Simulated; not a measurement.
# TlFe2Se2: parallel and opposed starts, part 2 of 2

Does TlFe2Se2 prefer parallel or opposed moments?

Plane-wave spin-polarised DFT; first run at LDA; each input names its own settings.

So far, largest site moment (μB): step 2 (start 1: ferro ++) 2.63.

**3. Order 2, typed as antiferro +− (continued)**

Level of this step: LDA; plane-wave spin-polarised DFT, collinear, default PAW files, self-consistent single point.

Site moment by atom:

| atom | site moment (μB) |
| --- | --- |
| Tl1 | 0.00 |
| Fe2 | 2.16 |
| Fe3 | -2.16 |
| Se4 | 0.00 |
| Se5 | 0.00 |

The run ends antiferromagnetic, with moments up to 2.16 μB, 50.8 meV an atom above the first run in free energy.

**4. Order 3, typed as antiferro q=(0,1/2,0) +−+−**

Wavevectors q are in fractions of the reciprocal vectors of the first cell as typed.

This order needs a doubled cell of 10 atoms.

Input file input.yaml:

```yaml
crystal:
  lattice:
    - [-1.851346, 1.851346, 7.694233]
    - [3.702692, -3.702692, 15.388466]
    - [1.851346, 1.851346, -7.694233]
  atoms:
    - { symbol: Tl, position: [0.0, 0.0, 0.0] }
    - { symbol: Tl, position: [0.0, 0.5, 0.0] }
    - { symbol: Fe, position: [0.75, 0.125, 0.5], spin: 4.0 }
    - { symbol: Fe, position: [0.75, 0.625, 0.5], spin: -4.0 }
    - { symbol: Fe, position: [0.25, 0.375, 0.5], spin: 4.0 }
    - { symbol: Fe, position: [0.25, 0.875, 0.5], spin: -4.0 }
    - { symbol: Se, position: [0.642695, 0.3213475, 0.0] }
    - { symbol: Se, position: [0.642695, 0.8213475, 0.0] }
    - { symbol: Se, position: [0.357305, 0.1786525, 0.0] }
    - { symbol: Se, position: [0.357305, 0.6786525, 0.0] }
magnetization:
  spin_polarized: true
kpoints:
  mp_grid: { grid: [12, 6, 12] }
hamiltonian:
  xc: lda
scf:
  occupations: { method: fermi_dirac, width: 0.05 }
  lower_state_search: "off"
checkpoint:
  write: ground.run
  compress: false
  write_wavefunctions: false
  write_every: 100000
```

The run is started by

```sh
$ dft run input.yaml --threads 4 --pin off --max-ram 8192MiB --backend cpu --events-out ev --progress --plain --runs-dir out
```

Numbers of over 12 decimals in the logs are rounded to 6 here.

The log of the run:

```text
[...]
Crystal: 10 atoms, lattice volume = 210.975 Å³
Basis set: ecut = 420 eV, 4149 PW (Γ), FFT grids on a1+a3, a2+2a3, a3
Bands: 102, of which v1, the nominal top of the filled ones, is band 77 counted from 1 (76 counted from 0)
Symmetry: 4 space group operations
[...]
k-points: 242 of 864
[...]
Starting moments: Σ|m| = 16 μB on 4 of 10 sites
[...]
Free energy (F): -61507.113649 eV
[...]
Internal energy: -61507.043274 eV  (E = F + TS)
E sigma→0 (E₀):  -61507.078461 eV
Entropy (-TS):   -0.070374 eV (-7.037 meV/atom)
Fermi energy:    10.723988 eV
[...]
[key lines of the parts left out:]
SCF converged after 15 iterations
Magnetization: 0.0000 μB (77.0000 up, 77.0000 down)
```

It took 1.8 min on 4 threads of Arm Neoverse V1, shared host; peak memory 4.9 GiB; 7 min of CPU time.

Site moment by atom:

| atom | site moment (μB) |
| --- | --- |
| Tl1 | 0.00 |
| Tl2 | 0.00 |
| Fe3 | 2.38 |
| Fe4 | -2.38 |
| Fe5 | 2.38 |
| Fe6 | -2.38 |
| Se7 | 0.02 |
| Se8 | -0.02 |
| Se9 | 0.02 |
| Se10 | -0.02 |

The run ends antiferromagnetic, with moments up to 2.38 μB, 12.9 meV an atom above the first run in free energy.

**5. Run 4 (antiferro q=(0,0,1/2) +−+−)**

A self-consistent run from these starting moments shows which magnetic state they lead to.

The cell is doubled to 10 atoms to hold this order.

This run holds the same structure in another cell (b 16.255 → 8.127 Å, c 8.127 → 16.255 Å).

input.yaml, the sections that differ from step 4:

```yaml
crystal:
  lattice:
    - [-1.851346, 1.851346, 7.694233]
    - [1.851346, -1.851346, 7.694233]
    - [3.702692, 3.702692, -15.388466]
  atoms:
    - { symbol: Tl, position: [0.0, 0.0, 0.0] }
    - { symbol: Tl, position: [0.0, 0.0, 0.5] }
    - { symbol: Fe, position: [0.75, 0.25, 0.25], spin: 4.0 }
    - { symbol: Fe, position: [0.75, 0.25, 0.75], spin: -4.0 }
    - { symbol: Fe, position: [0.25, 0.75, 0.25], spin: 4.0 }
    - { symbol: Fe, position: [0.25, 0.75, 0.75], spin: -4.0 }
    - { symbol: Se, position: [0.642695, 0.642695, 0.0] }
    - { symbol: Se, position: [0.642695, 0.642695, 0.5] }
    - { symbol: Se, position: [0.357305, 0.357305, 0.0] }
    - { symbol: Se, position: [0.357305, 0.357305, 0.5] }
kpoints:
  mp_grid: { grid: [12, 12, 6] }
# magnetization, hamiltonian, scf, checkpoint: as in step 4
```

The log of the run:

```text
[...]
Crystal: 10 atoms, lattice volume = 210.975 Å³
Basis set: ecut = 420 eV, 4149 PW (Γ), FFT grids on a1+a2+a3, a2, −a1+a2
Bands: 102, of which v1, the nominal top of the filled ones, is band 77 counted from 1 (76 counted from 0)
Symmetry: 8 space group operations
[...]
k-points: 154 of 864
[...]
Starting moments: Σ|m| = 16 μB on 4 of 10 sites
[...]
Free energy (F): -61507.070848 eV
[...]
Internal energy: -61506.993349 eV  (E = F + TS)
E sigma→0 (E₀):  -61507.032098 eV
Entropy (-TS):   -0.077499 eV (-7.750 meV/atom)
Fermi energy:    10.735291 eV
[...]
[key lines of the parts left out:]
SCF converged after 15 iterations
Magnetization: 0.0000 μB (77.0000 up, 77.0000 down)
```

Elapsed: 88 s, on 4 threads; peak memory 3.4 GiB; 5.8 min of CPU time.

The run ends antiferromagnetic, with moments up to 2.25 μB, 17.2 meV an atom above the first run in free energy.

**6. Energies of the orders**

Lowest of the starts tried; no proof of the ground state. Ranking, by row:

| typed order | final state | order kept | energy over the lowest (meV an atom) | energy (meV a magnetic atom) | largest moment (μB) | net moment (μB a cell) | atoms |
| --- | --- | --- | --- | --- | --- | --- | --- |
| ferro ++ | ferromagnetic | yes | 0 | 0 | 2.632 | 5.747 | 5 |
| antiferro q=(0,1/2,0) +-+- | antiferromagnetic | yes | 12.92 | 32.29 | 2.378 | 0 | 10 |
| antiferro q=(0,0,1/2) +-+- | antiferromagnetic | yes | 17.2 | 42.99 | 2.245 | 0 | 10 |
| antiferro +- | antiferromagnetic | yes | 50.8 | 127 | 2.158 | 0 | 5 |

**7. Results**

```json
{"lowest state found": "ferromagnetic (typed ferro ++)", "largest site moment in that state": "2.63 μB", "net moment a cell in that state": "5.75 μB", "next state": "antiferromagnetic, 32.3 meV a magnetic atom higher"}
```

In words: Of the runs that finished, the ferromagnetic state from the start «ferro ++» lies lowest, with moments up to 2.63 μB, 32 meV a magnetic atom below the next, an antiferromagnetic state. The moment on Fe2 and its copies runs from 2.16 to 2.63 μB over the orders, so it hangs on the order, and a model of rigid spins is rough.

Caveats: Only free energies at a smearing of 0.05 eV are compared; with states at the Fermi level the differences shift at zero width. Only 4 distinct end states were reached, which is no proof of the ground state: further patterns and wavevectors are not in the ranking. The cell is a computed entry of a database, at its computed volume; whether it is the phase that this substance takes at low temperature was not checked, so the results belong to this structure alone. The program's own search for lower states was off in the run that this rests on. This state has no gap, for one spin at least. Whether the real crystal is a metal was not checked: correlation or a distortion that this level or cell lacks can open a gap in such compounds.

[Logs and program files are shortened in this print: banners, set-up blocks, solver, clock and traceback lines can be left out without a mark of their own.]

[Logs are printed without paths, hosts, clocks, repeated set-up lines and the standing remarks that a program may print on its own settings, such as how far it seeks lower states.]

[Hosts, paths, dates, database ids (printed as entryN), source tags and the programs' standing remarks are cut or masked in the printed files.]

[Where a cell is said to come from a database of computed structures, the database is the Materials Project.]
